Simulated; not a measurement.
**FeBiO3: exchange against the Hubbard U, a fit and a prediction**

One exchange coupling of FeBiO3 was computed for several values of U. Fit a simple law to all rows but one, and predict the row left out.

Main program and level: unnamed code; PBEsol with U = 4.5 eV on Fe d; plane-wave spin-polarised DFT, collinear, default PAW files, exchange couplings from one run's states.

In doubt: couplings from runs with rigid moments are approximate, which bears on exchange couplings and what follows from them; warnings of the run leave room for a lower electronic state (in some of the runs), so energies may not be the lowest and differences between runs may mislead.

## Step 1: The starting structure

The cell holds 10 atoms: 2 Fe, 2 Bi and 6 O. Its edges and angles: a = 5.577 Å, b = 5.577 Å, c = 5.629 Å, α = 119.7°, β = 90.0°, γ = 120.0°.

## Step 2: The reference run

Input file input.yaml:

```yaml
crystal:
  lattice:
    - [5.5769, 0.0, 0.0]
    - [-2.78835, 4.8299102794, 0.0]
    - [-4.82206e-05, -3.2191796032, 4.6174749339]
  atoms:
    - { symbol: Fe, position: [0.6925, 0.8232, 0.7953], spin: 3.8 }
    - { symbol: Fe, position: [0.1945, 0.821, 0.2967], spin: -3.7 }
    - { symbol: Bi, position: [0.9137, 0.26247, 0.45814] }
    - { symbol: Bi, position: [0.4132, 0.2621, 0.9578] }
    - { symbol: O, position: [0.984, 0.794, 0.592] }
    - { symbol: O, position: [0.536, 0.959, 0.607] }
    - { symbol: O, position: [0.471, 0.936, 0.097] }
    - { symbol: O, position: [0.367, 0.337, 0.6] }
    - { symbol: O, position: [0.016, 0.348, 0.112] }
    - { symbol: O, position: [0.884, 0.796, 0.115] }
magnetization:
  spin_polarized: true
kpoints:
  mp_grid: { grid: [6, 6, 6] }
  band_path:
    path:
      - [0.0, 0.0, 0.0]
      - [0.0, 0.0, 0.5]
      - [-0.5, 0.0, 0.0]
      - [0.0, 0.0, 0.0]
      - [0.5, -0.5, 0.0]
      - [0.0, -0.5, 0.5]
      - [0.0, 0.0, 0.0]
    npoints: 11
hamiltonian:
  xc: pbesol
  hubbard:
    sites: [{ species: Fe, l: d, u_eff: 4.5, starting_ns: occupation_matrices }]
    projectors: ortho-atomic
scf:
  occupations: { method: fermi_dirac, width: 0.05 }
  lower_state_search: "off"
output:
  write_bands: true
  eigenstates:
    nscf_kmesh: { grid: [6, 6, 6] }
    top_band: c73
    exchange_couplings: { magnetic: [{ species: Fe }], moments: rigid }
checkpoint:
  read: ground.run
```

Started as:

```
dft run input.yaml --threads 8 --pin off --max-ram 15360MiB --backend cpu --events-out ev --progress --plain --runs-dir out
```

Numbers of over 12 decimals in the logs are rounded to 6 here.

Log:

```text
[...]
k-point 1 ↑: bands = [... 45 lower, 10.0001, 10.2191, 10.2633, 10.4232, 13.3446, 13.3719, 13.4161, 14.3436, ... 11 higher]
  k-point 2 ↑: bands = [... 45 lower, 10.1841, 10.3548, 10.4524, 10.6460, 13.3075, 13.3913, 13.4525, 14.2090, ... 11 higher]
  k-point 111 ↓: bands = [... 45 lower, 9.7956, 10.1812, 10.3732, 10.6914, 13.0289, 13.1457, 13.3322, 13.4035, ... 11 higher]
Occupation matrices written to <dir>
[key lines of the parts left out:]
SCF converged after 20 iterations
Magnetization: -0.0000 μB (49.0000 up, 49.0000 down)
Free energy (F): -36740.012371 eV
Fermi energy:    11.990362 eV
```

Elapsed: 2.8 min, on 8 threads of Arm Neoverse V1, shared host; peak memory 2.8 GiB; 22 min of CPU time.

The state is antiferromagnetic, the couplings are taken by the formula for rigid moments, and E = −Σ J_ij e_i·e_j over ordered pairs of unit vectors. The series follows the Fe–Fe pairs at 3.95 Å that are the strongest in this run (other pairs at that distance have -19.8 to -19.8 meV and are not followed). The other runs read the same saved state with another U_eff and converge it again.

## Step 3: The series

| U (eV) | J (meV) | mean-field temperature (K) | largest moment (μB) | cheapest rotation on the mesh | gap |
| --- | --- | --- | --- | --- | --- |
| 0 | -26.24 | 1150 | 3.46 | not negative | open |
| 2.7 | ? | ? | ? | ? | ? |
| 4.5 | -21.09 | 869 | 3.80 | not negative | open |
| 6.3 | -18.71 | 763 | 3.87 | not negative | open |

The cheapest rotation is the lowest energy of a small turn of the moments; a negative one marks a state that is not the lowest by its couplings. Wanted: J at U = 2.7 eV.

## Step 4: The fit

As a first guess: antiferromagnetic exchange by virtual hops, direct or through an anion, goes as t²/(U + Δ) in its simplest form, with a hopping t and an offset Δ that U does not change. Then 1/|J| is a straight line in U: 1/|J| = a + b U.

| x = U | y = 1/\|J\| | x − x̄ | y − ȳ | fit |
| --- | --- | --- | --- | --- |
| 0 | 0.03811 | -3.6 | -0.00821 | 0.03781 |
| 4.5 | 0.04742 | 0.900 | 0.00109 | 0.04845 |
| 6.3 | 0.05345 | 2.70 | 0.00712 | 0.05271 |

With x̄ = 3.6 and ȳ = 0.04632, least squares gives b = Σ(x − x̄)(y − ȳ)/Σ(x − x̄)² = 0.002364 and a = ȳ − b x̄ = 0.03781. At x = 2.7 the line gives y = 0.04420, so J = -22.6 meV.

## Step 5: Results

```yaml
j_predicted_by_the_fit: -22.6 meV
j_of_the_withheld_run: -23.6 meV
mean_field_temperature_of_the_withheld_run: 988 K
largest_moment_of_the_withheld_run: 3.71 μB
its_cheapest_rotation_and_gap: not negative, open
```

What this shows: The fit predicts -22.6 meV, and the withheld run gave -23.6 meV: a miss of 4.2 %. The line holds the rows used within 3 % of J. No offset Δ is read from this fit. A straight line in J itself holds these rows as well or better (within 1 %), so the series does not single out the hopping form. At constrained moments the reference run gives -18.2 meV for these pairs.

**Limits.** Couplings at rigid moments can miss size and sign. Temperatures are mean-field values for classical spins, which lie above the model's own transition. Against total energies, these couplings put the other orders at 230 meV («ferro ++», self-consistent 248) a magnetic atom above «antiferro +−» (free energies at a smearing of 0.05 eV; pairs out to 12.0 Å, the last 1 Å of which moves the sums by up to 0.075 meV; q in fractions of the reciprocal vectors of the smallest cell). The cell is a database entry; whether it is the phase that this substance takes at low temperature was not checked, so the results belong to this structure alone. Left out of this account: 1 Monte Carlo run that failed a check (kept pairs that miss the full mean field or do not join the spins in all directions, a cold end out of equilibrium, or a doubtful anisotropy). The program's own search for lower states was off in the run that this rests on.

[Logs and program files are shortened in this print: banners, set-up blocks, solver, clock and traceback lines can be left out without a mark of their own.]

[Logs are printed without paths, hosts, clocks, repeated set-up lines and the standing remarks that a program may print on its own settings, such as how far it seeks lower states.]

[Hosts, paths, dates, database ids (printed as entryN), source tags and the programs' standing remarks are cut or masked in the printed files.]

[Where a cell is said to come from a database of computed structures, the database is the Materials Project.]
